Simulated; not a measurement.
## Magnetic state of NiF3 from several starts

Wanted: the moments of NiF3 and the energy of each order that was tried.

Program: an electronic-structure code. Level of theory: LDA with U = 6 eV on Ni d; plane-wave spin-polarised DFT, collinear, default PAW files, self-consistent single point. Results are calculated unless marked as measured.

Report form: the programs' logs are mostly left out.

## 1. Starting point

It takes space group R-3 (No. 148, trigonal). Conventional cell: a = 4.753 Å, b = 4.753 Å, c = 12.965 Å, α = 90.00°, β = 90.00°, γ = 120.00°. Nearest to Ni lie 6 F at 1.81 Å. Nearest to Ni lie 6 F at 1.93 Å. F has 2 Ni at 1.81 to 1.93 Å nearest. Farther neighbours and most contacts between anions are not listed.

## 2. Start 1: ferro ++

A self-consistent run from these starting moments shows which magnetic state they lead to.

All moments start parallel, the simplest order.

Input file input.yaml:

```yaml
crystal:
  lattice:
    - [2.3766145019, 1.3721390224, 4.3217485407]
    - [-2.3766145019, 1.3721390224, 4.3217485407]
    - [0.0, -2.7442780448, 4.3217485407]
  atoms:
    - { symbol: Ni, position: [0.0, 0.0, 0.0], spin: 2.0 }
    - { symbol: Ni, position: [0.5, 0.5, 0.5], spin: 2.0 }
    - { symbol: F, position: [0.61914523, 0.23917121, 0.89952016] }
    - { symbol: F, position: [0.89952016, 0.61914523, 0.23917121] }
    - { symbol: F, position: [0.23917121, 0.89952016, 0.61914523] }
    - { symbol: F, position: [0.38085477, 0.76082879, 0.10047984] }
    - { symbol: F, position: [0.10047984, 0.38085477, 0.76082879] }
    - { symbol: F, position: [0.76082879, 0.10047984, 0.38085477] }
magnetization:
  spin_polarized: true
kpoints:
  mp_grid: { grid: [8, 8, 8] }
hamiltonian:
  xc: lda
  hubbard:
    sites: [{ species: Ni, l: d, u_eff: 6.0 }]
    projectors: ortho-atomic
scf:
  occupations: { method: fermi_dirac, width: 0.05 }
checkpoint:
  write: ground.run
  compress: false
  write_wavefunctions: false
  write_every: 100000
output:
  write_density: true
  write_potential: true
  elf: true
  volumetric_format: npy
```

Run with:

```console
dft run input.yaml --threads 4 --pin off --max-ram 8192MiB --backend cpu --events-out ev --progress --plain --runs-dir out
```

The job ended after 4.3 min (4 threads of AMD EPYC 9R14 (Zen 4), shared host; peak memory 3.7 GiB; 17 min of CPU time).

Site moment by atom:

| atom | site moment (μB) |
| --- | --- |
| Ni1 | 0.41 |
| Ni2 | 1.58 |
| F3 | -0.01 |
| F4 | -0.01 |
| F5 | -0.01 |
| F6 | -0.01 |
| F7 | -0.01 |
| F8 | -0.01 |

The run ends ferromagnetic, with moments up to 1.58 μB.

Spin density in the ac plane of the conventional cell at fractional y = 0.000, with atoms of Ni and F within 0.2 Å of it.

Ten even steps from '_' (-0.1 e/Å³) to '@' (3.8 e/Å³), each cell a mean:
```
..________________________..
____________________________
____________________________
____________________________
____________________________
____________________________
____________________________
____________________________
____________________________
____________________________
____________________________
@@::____________________..##
++--______________________--
____________________________
____________________________
____________________________
____________________________
____________________________
____________________________
____________________________
____________________________
____________________________
____________________________
::..______________________..
```
Columns run along a (4.8 Å), rows up along c (13.0 Å), edges of the conventional cell, whose origin can differ from the input's. Atoms in or near the plane, at fractional coordinates: Ni at (0.00, 0.00), Ni at (0.00, 0.50), F at (0.70, 0.92), F at (0.65, 0.25), F at (0.65, 0.59), F at (0.30, 0.08), F at (0.35, 0.75), F at (0.35, 0.41).

Valence density in the ac plane of the conventional cell at fractional y = 0.000, with atoms of Ni and F within 0.2 Å of it. It is the smooth field of the valence electrons, not physical close to the nuclei.

Values in e/Å³, 24 rows by 14 columns, each cell a mean:
```
22  7  1  0  0  0  0  0  1  2  1  1  2 14
 1  1  0  0  0  0  0  1  3 10  8  2  1  1
 0  0  0  0  0  0  0  0  2  6  5  2  0  0
 0  0  0  0  0  0  0  0  0  0  0  0  0  0
 0  0  0  0  1  1  1  0  0  0  0  0  0  0
 0  0  0  2  7  9  4  1  0  0  0  0  0  0
 0  0  0  1  6  8  3  1  0  0  0  0  0  0
 0  0  0  0  1  1  0  0  0  0  0  0  0  0
 0  0  0  0  0  0  0  0  1  2  1  0  0  0
 0  0  0  0  0  0  0  1  5 10  6  1  0  0
 3  1  0  0  0  0  0  1  3  6  4  1  1  2
36 11  1  0  0  0  0  0  0  0  0  1  3 23
22  6  1  1  1  1  0  0  0  0  0  0  3 14
 1  1  1  3  8  7  2  0  0  0  0  0  0  1
 0  0  0  2  7  6  2  0  0  0  0  0  0  0
 0  0  0  0  1  1  0  0  0  0  0  0  0  0
 0  0  0  0  0  0  0  1  1  2  1  0  0  0
 0  0  0  0  0  0  0  2  8 10  4  1  0  0
 0  0  0  0  0  0  0  1  5  6  2  0  0  0
 0  0  0  0  0  0  0  0  0  0  0  0  0  0
 0  0  0  1  1  1  0  0  0  0  0  0  0  0
 0  0  1  5  9  6  1  0  0  0  0  0  0  0
 3  1  1  4  7  5  1  0  0  0  0  0  1  2
36 10  1  1  1  0  0  0  0  0  0  0  4 23
```
Columns run along a (4.8 Å), rows up along c (13.0 Å), edges of the conventional cell, whose origin can differ from the input's. Atoms in or near the plane, at fractional coordinates: Ni at (0.00, 0.00), Ni at (0.00, 0.50), F at (0.70, 0.92), F at (0.65, 0.25), F at (0.65, 0.59), F at (0.30, 0.08), F at (0.35, 0.75), F at (0.35, 0.41).

ELF in the ac plane of the conventional cell at fractional y = 0.000, with atoms of Ni and F within 0.2 Å of it. It is the smooth field of the valence electrons, not physical close to the nuclei.

Ten even steps from '_' (0.00) to '@' (0.82), each cell a mean:
```
**==::________--##%%##==::==
::..________..##@@%%##%%--..
______________==%%%%@@@@==__
__________..__..::++++==..__
____::++####**--____________
__..**@@@@##@@##::__________
__..**@@@@%%@@**..__________
____..==****==........______
______________--**%%%%**::__
____________::%%@@%%@@@@--__
--::..______::%%@@%%%%**..::
##==::..______::==++--..::++
**--..==####**::______..--++
::..==@@%%@@@@**________..::
__..**@@@@@@%%==____________
____::++**++::......________
____________..++##%%##==..__
____________++@@%%##@@@@--__
____________==%%@@%%@@##::__
________..__..::++++==..____
__..==##%%**--______________
__::##@@%%%%%%--____________
--::++%%%%@@@@--________..::
##==::--++**--____......--**
```
Columns run along a (4.8 Å), rows up along c (13.0 Å), edges of the conventional cell, whose origin can differ from the input's. Atoms in or near the plane, at fractional coordinates: Ni at (0.00, 0.00), Ni at (0.00, 0.50), F at (0.70, 0.92), F at (0.65, 0.25), F at (0.65, 0.59), F at (0.30, 0.08), F at (0.35, 0.75), F at (0.35, 0.41).

## 3. Run 2 (antiferro +−)

Opposed moments come next; the k mesh has the same density, so that energies compare.

The shells start from the occupation matrices of the lowest run so far, in the hope that the orders share one orbital state.

Input file input.yaml:

```yaml
crystal:
  lattice:
    - [2.3766145019, 1.3721390224, 4.3217485407]
    - [-2.3766145019, 1.3721390224, 4.3217485407]
    - [0.0, -2.7442780448, 4.3217485407]
  atoms:
    - { symbol: Ni, position: [0.0, 0.0, 0.0], spin: 2.0 }
    - { symbol: Ni, position: [0.5, 0.5, 0.5], spin: -2.0 }
    - { symbol: F, position: [0.61914523, 0.23917121, 0.89952016] }
    - { symbol: F, position: [0.89952016, 0.61914523, 0.23917121] }
    - { symbol: F, position: [0.23917121, 0.89952016, 0.61914523] }
    - { symbol: F, position: [0.38085477, 0.76082879, 0.10047984] }
    - { symbol: F, position: [0.10047984, 0.38085477, 0.76082879] }
    - { symbol: F, position: [0.76082879, 0.10047984, 0.38085477] }
magnetization:
  spin_polarized: true
kpoints:
  mp_grid: { grid: [8, 8, 8] }
hamiltonian:
  xc: lda
  hubbard:
    occupation_matrices:
      a0_more:
        matrix:
          - [0.998, 0.0, 0.0, 0.0, 0.0]
          - [0.0, 0.7548, 0.0, 0.1702, -0.0234]
          - [0.0, 0.0, 0.7548, -0.0234, -0.1702]
          - [0.0, 0.1702, -0.0234, 0.8765, 0.0]
          - [0.0, -0.0234, -0.1702, 0.0, 0.8765]
      a0_less:
        matrix:
          - [0.998, 0.0, 0.0, 0.0, 0.0]
          - [0.0, 0.6105, 0.0, 0.2502, -0.0967]
          - [0.0, 0.0, 0.6105, -0.0967, -0.2502]
          - [0.0, 0.2502, -0.0967, 0.8116, 0.0]
          - [0.0, -0.0967, -0.2502, 0.0, 0.8116]
      a1_more:
        matrix:
          - [0.998, 0.0, 0.0, 0.0, 0.0]
          - [0.0, 0.9687, 0.0, -0.0227, 0.0063]
          - [0.0, 0.0, 0.9687, 0.0063, 0.0227]
          - [0.0, -0.0227, 0.0063, 0.9791, 0.0]
          - [0.0, 0.0063, 0.0227, 0.0, 0.9791]
      a1_less:
        matrix:
          - [0.9979, 0.0, 0.0, 0.0, 0.0]
          - [0.0, 0.4221, 0.0, -0.3284, -0.2094]
          - [0.0, 0.0, 0.4221, -0.2094, 0.3284]
          - [0.0, -0.3284, -0.2094, 0.7224, 0.0]
          - [0.0, -0.2094, 0.3284, 0.0, 0.7224]
    sites:
      - { site: 0, l: d, u_eff: 6.0, starting_ns: [{ spin: up, occupation_matrix: a0_more }, { spin: down, occupation_matrix: a0_less }] }
      - { site: 1, l: d, u_eff: 6.0, starting_ns: [{ spin: up, occupation_matrix: a1_less }, { spin: down, occupation_matrix: a1_more }] }
    projectors: ortho-atomic
scf:
  occupations: { method: fermi_dirac, width: 0.05 }
  lower_state_search: "off"
checkpoint:
  write: ground.run
  compress: false
  write_wavefunctions: false
  write_every: 100000
```

Elapsed: 12 s, on 4 threads; peak memory 0.98 GiB.

Site moment by atom:

| atom | site moment (μB) |
| --- | --- |
| Ni1 | -0.41 |
| Ni2 | -1.58 |
| F3 | 0.01 |
| F4 | 0.01 |
| F5 | 0.01 |
| F6 | 0.01 |
| F7 | 0.01 |
| F8 | 0.01 |

The run ends ferromagnetic, with moments up to 1.58 μB; some typed moments turned over.

## 4. Start 3: antiferro q=(0,1/2,1/2) +−−+

Wavevectors q are in fractions of the reciprocal vectors of the first cell as typed.

The shells start from the occupation matrices of the lowest run so far, in the hope that the orders share one orbital state.

The cell is doubled to 16 atoms to hold this order.

Input file input.yaml:

```yaml
crystal:
  lattice:
    - [2.3766145019, 1.3721390224, 4.3217485407]
    - [-4.7532290038, 2.7442780448, 8.6434970814]
    - [-2.3766145019, -1.3721390224, 8.6434970814]
  atoms:
    - { symbol: Ni, position: [0.0, 0.0, 0.0], spin: 2.0 }
    - { symbol: Ni, position: [0.0, 0.5, 0.0], spin: -2.0 }
    - { symbol: Ni, position: [0.5, 0.0, 0.5], spin: -2.0 }
    - { symbol: Ni, position: [0.5, 0.5, 0.5], spin: 2.0 }
    - { symbol: F, position: [0.61914523, 0.669825525, 0.89952016] }
    - { symbol: F, position: [0.61914523, 0.169825525, 0.89952016] }
    - { symbol: F, position: [0.89952016, 0.18998701, 0.23917121] }
    - { symbol: F, position: [0.89952016, 0.68998701, 0.23917121] }
    - { symbol: F, position: [0.23917121, 0.140187465, 0.61914523] }
    - { symbol: F, position: [0.23917121, 0.640187465, 0.61914523] }
    - { symbol: F, position: [0.38085477, 0.330174475, 0.10047984] }
    - { symbol: F, position: [0.38085477, 0.830174475, 0.10047984] }
    - { symbol: F, position: [0.10047984, 0.81001299, 0.76082879] }
    - { symbol: F, position: [0.10047984, 0.31001299, 0.76082879] }
    - { symbol: F, position: [0.76082879, 0.859812535, 0.38085477] }
    - { symbol: F, position: [0.76082879, 0.359812535, 0.38085477] }
magnetization:
  spin_polarized: true
kpoints:
  mp_grid: { grid: [8, 4, 8] }
hamiltonian:
  xc: lda
  hubbard:
    occupation_matrices:
      a0_more:
        matrix:
          - [0.998, 0.0, 0.0, 0.0, 0.0]
          - [0.0, 0.7548, 0.0, 0.1702, -0.0234]
          - [0.0, 0.0, 0.7548, -0.0234, -0.1702]
          - [0.0, 0.1702, -0.0234, 0.8765, 0.0]
          - [0.0, -0.0234, -0.1702, 0.0, 0.8765]
      a0_less:
        matrix:
          - [0.998, 0.0, 0.0, 0.0, 0.0]
          - [0.0, 0.6105, 0.0, 0.2502, -0.0967]
          - [0.0, 0.0, 0.6105, -0.0967, -0.2502]
          - [0.0, 0.2502, -0.0967, 0.8116, 0.0]
          - [0.0, -0.0967, -0.2502, 0.0, 0.8116]
      a1_more:
        matrix:
          - [0.998, 0.0, 0.0, 0.0, 0.0]
          - [0.0, 0.9687, 0.0, -0.0227, 0.0063]
          - [0.0, 0.0, 0.9687, 0.0063, 0.0227]
          - [0.0, -0.0227, 0.0063, 0.9791, 0.0]
          - [0.0, 0.0063, 0.0227, 0.0, 0.9791]
      a1_less:
        matrix:
          - [0.9979, 0.0, 0.0, 0.0, 0.0]
          - [0.0, 0.4221, 0.0, -0.3284, -0.2094]
          - [0.0, 0.0, 0.4221, -0.2094, 0.3284]
          - [0.0, -0.3284, -0.2094, 0.7224, 0.0]
          - [0.0, -0.2094, 0.3284, 0.0, 0.7224]
    sites:
      - { site: 0, l: d, u_eff: 6.0, starting_ns: [{ spin: up, occupation_matrix: a0_more }, { spin: down, occupation_matrix: a0_less }] }
      - { site: 1, l: d, u_eff: 6.0, starting_ns: [{ spin: up, occupation_matrix: a0_less }, { spin: down, occupation_matrix: a0_more }] }
      - { site: 2, l: d, u_eff: 6.0, starting_ns: [{ spin: up, occupation_matrix: a1_less }, { spin: down, occupation_matrix: a1_more }] }
      - { site: 3, l: d, u_eff: 6.0, starting_ns: [{ spin: up, occupation_matrix: a1_more }, { spin: down, occupation_matrix: a1_less }] }
    projectors: ortho-atomic
scf:
  occupations: { method: fermi_dirac, width: 0.05 }
  lower_state_search: "off"
checkpoint:
  write: ground.run
  compress: false
  write_wavefunctions: false
  write_every: 100000
```

Wall time 42 s (4 threads); peak memory 3.1 GiB.

Site moment by atom:

| atom | site moment (μB) |
| --- | --- |
| Ni1 | 0.14 |
| Ni2 | -0.14 |
| Ni3 | -1.62 |
| Ni4 | 1.62 |
| F5 | -0.01 |
| F6 | 0.01 |
| F7 | -0.01 |
| F8 | 0.01 |
| F9 | -0.03 |
| F10 | 0.03 |
| F11 | -0.01 |
| F12 | 0.01 |
| F13 | -0.01 |
| F14 | 0.01 |
| F15 | -0.03 |
| F16 | 0.03 |

The run ends antiferromagnetic, with moments up to 1.62 μB; some typed moments fell under 0.15 μB, 2.81 meV an atom above the first run in free energy.

## 5. Order 4, typed as antiferro q=(0,0,1/2) +−+−

The density is converged from the given moments; the state reached depends on that start.

The shells start from the occupation matrices of the lowest run so far, in the hope that the orders share one orbital state.

The cell is doubled to 16 atoms to hold this order.

This run holds the same structure in another cell (b 10.239 → 5.119 Å, c 9.069 → 10.239 Å, α 27.7 → 55.3°, β 50.0 → 55.3°).

Input file input.yaml:

```yaml
crystal:
  lattice:
    - [2.3766145019, 1.3721390224, 4.3217485407]
    - [-2.3766145019, 1.3721390224, 4.3217485407]
    - [0.0, -5.4885560896, 8.6434970814]
  atoms:
    - { symbol: Ni, position: [0.0, 0.0, 0.0], spin: 2.0 }
    - { symbol: Ni, position: [0.0, 0.0, 0.5], spin: -2.0 }
    - { symbol: Ni, position: [0.5, 0.5, 0.25], spin: 2.0 }
    - { symbol: Ni, position: [0.5, 0.5, 0.75], spin: -2.0 }
    - { symbol: F, position: [0.61914523, 0.23917121, 0.44976008] }
    - { symbol: F, position: [0.61914523, 0.23917121, 0.94976008] }
    - { symbol: F, position: [0.89952016, 0.61914523, 0.119585605] }
    - { symbol: F, position: [0.89952016, 0.61914523, 0.619585605] }
    - { symbol: F, position: [0.23917121, 0.89952016, 0.309572615] }
    - { symbol: F, position: [0.23917121, 0.89952016, 0.809572615] }
    - { symbol: F, position: [0.38085477, 0.76082879, 0.05023992] }
    - { symbol: F, position: [0.38085477, 0.76082879, 0.55023992] }
    - { symbol: F, position: [0.10047984, 0.38085477, 0.380414395] }
    - { symbol: F, position: [0.10047984, 0.38085477, 0.880414395] }
    - { symbol: F, position: [0.76082879, 0.10047984, 0.190427385] }
    - { symbol: F, position: [0.76082879, 0.10047984, 0.690427385] }
magnetization:
  spin_polarized: true
kpoints:
  mp_grid: { grid: [8, 8, 4] }
hamiltonian:
  xc: lda
  hubbard:
    occupation_matrices:
      a0_more:
        matrix:
          - [0.998, 0.0, 0.0, 0.0, 0.0]
          - [0.0, 0.7548, 0.0, 0.1702, -0.0234]
          - [0.0, 0.0, 0.7548, -0.0234, -0.1702]
          - [0.0, 0.1702, -0.0234, 0.8765, 0.0]
          - [0.0, -0.0234, -0.1702, 0.0, 0.8765]
      a0_less:
        matrix:
          - [0.998, 0.0, 0.0, 0.0, 0.0]
          - [0.0, 0.6105, 0.0, 0.2502, -0.0967]
          - [0.0, 0.0, 0.6105, -0.0967, -0.2502]
          - [0.0, 0.2502, -0.0967, 0.8116, 0.0]
          - [0.0, -0.0967, -0.2502, 0.0, 0.8116]
      a1_more:
        matrix:
          - [0.998, 0.0, 0.0, 0.0, 0.0]
          - [0.0, 0.9687, 0.0, -0.0227, 0.0063]
          - [0.0, 0.0, 0.9687, 0.0063, 0.0227]
          - [0.0, -0.0227, 0.0063, 0.9791, 0.0]
          - [0.0, 0.0063, 0.0227, 0.0, 0.9791]
      a1_less:
        matrix:
          - [0.9979, 0.0, 0.0, 0.0, 0.0]
          - [0.0, 0.4221, 0.0, -0.3284, -0.2094]
          - [0.0, 0.0, 0.4221, -0.2094, 0.3284]
          - [0.0, -0.3284, -0.2094, 0.7224, 0.0]
          - [0.0, -0.2094, 0.3284, 0.0, 0.7224]
    sites:
      - { site: 0, l: d, u_eff: 6.0, starting_ns: [{ spin: up, occupation_matrix: a0_more }, { spin: down, occupation_matrix: a0_less }] }
      - { site: 1, l: d, u_eff: 6.0, starting_ns: [{ spin: up, occupation_matrix: a0_less }, { spin: down, occupation_matrix: a0_more }] }
      - { site: 2, l: d, u_eff: 6.0, starting_ns: [{ spin: up, occupation_matrix: a1_more }, { spin: down, occupation_matrix: a1_less }] }
      - { site: 3, l: d, u_eff: 6.0, starting_ns: [{ spin: up, occupation_matrix: a1_less }, { spin: down, occupation_matrix: a1_more }] }
    projectors: ortho-atomic
scf:
  occupations: { method: fermi_dirac, width: 0.05 }
  lower_state_search: "off"
checkpoint:
  write: ground.run
  compress: false
  write_wavefunctions: false
  write_every: 100000
```

It took 72 s on 4 threads; peak memory 3 GiB.

The run ends antiferromagnetic, with moments up to 1.63 μB; some typed moments fell under 0.15 μB, 4.18 meV an atom above the first run in free energy.

## 6. Ranking

Lowest of the starts tried; no proof of the ground state; «order kept» is no where a typed moment turned over or fell under 0.15 μB. Ranking, by row:

| typed order | final state | order kept | energy over the lowest (meV an atom) | energy (meV a magnetic atom) | largest moment (μB) | net moment (μB a cell) | atoms |
| --- | --- | --- | --- | --- | --- | --- | --- |
| ferro ++ | ferromagnetic | yes | 0 | 0 | 1.583 | 2 | 8 |
| antiferro +- | ferromagnetic | no | 0 | 0 | 1.583 | -2 | 8 |
| antiferro q=(0,1/2,1/2) +--+ | antiferromagnetic | no | 2.806 | 11.22 | 1.62 | 0 | 16 |
| antiferro q=(0,0,1/2) +-+- | antiferromagnetic | no | 4.185 | 16.74 | 1.63 | 0 | 16 |

## 7. Outcome

```json
{
  "lowest state found": "ferromagnetic (typed ferro ++)",
  "largest site moment in that state": "1.58 μB",
  "net moment a cell in that state": "2 μB",
  "next state": "antiferromagnetic, 11.2 meV a magnetic atom higher"
}
```

**Reading.** Of the runs that finished, the ferromagnetic state from the start «ferro ++» lies lowest, with moments up to 1.58 μB, 11 meV a magnetic atom below the next, an antiferromagnetic state. 3 of 4 starts lost or turned typed moments, so their energies belong to the state reached, not the one typed.

**Limits.** Only 3 distinct end states were reached, which is no proof of the ground state: further patterns and wavevectors are not in the ranking. The cell is a computed entry of a database, at its computed volume; whether it is the phase that this substance takes at low temperature was not checked, so the results belong to this structure alone.

[Logs and program files are shortened in this print: banners, set-up blocks, solver, clock and traceback lines can be left out without a mark of their own.]

[Logs are printed without paths, hosts, clocks, repeated set-up lines and the standing remarks that a program may print on its own settings, such as how far it seeks lower states.]

[Hosts, paths, dates, database ids (printed as entryN), source tags and the programs' standing remarks are cut or masked in the printed files.]

[Where a cell is said to come from a database of computed structures, the database is the Materials Project.]
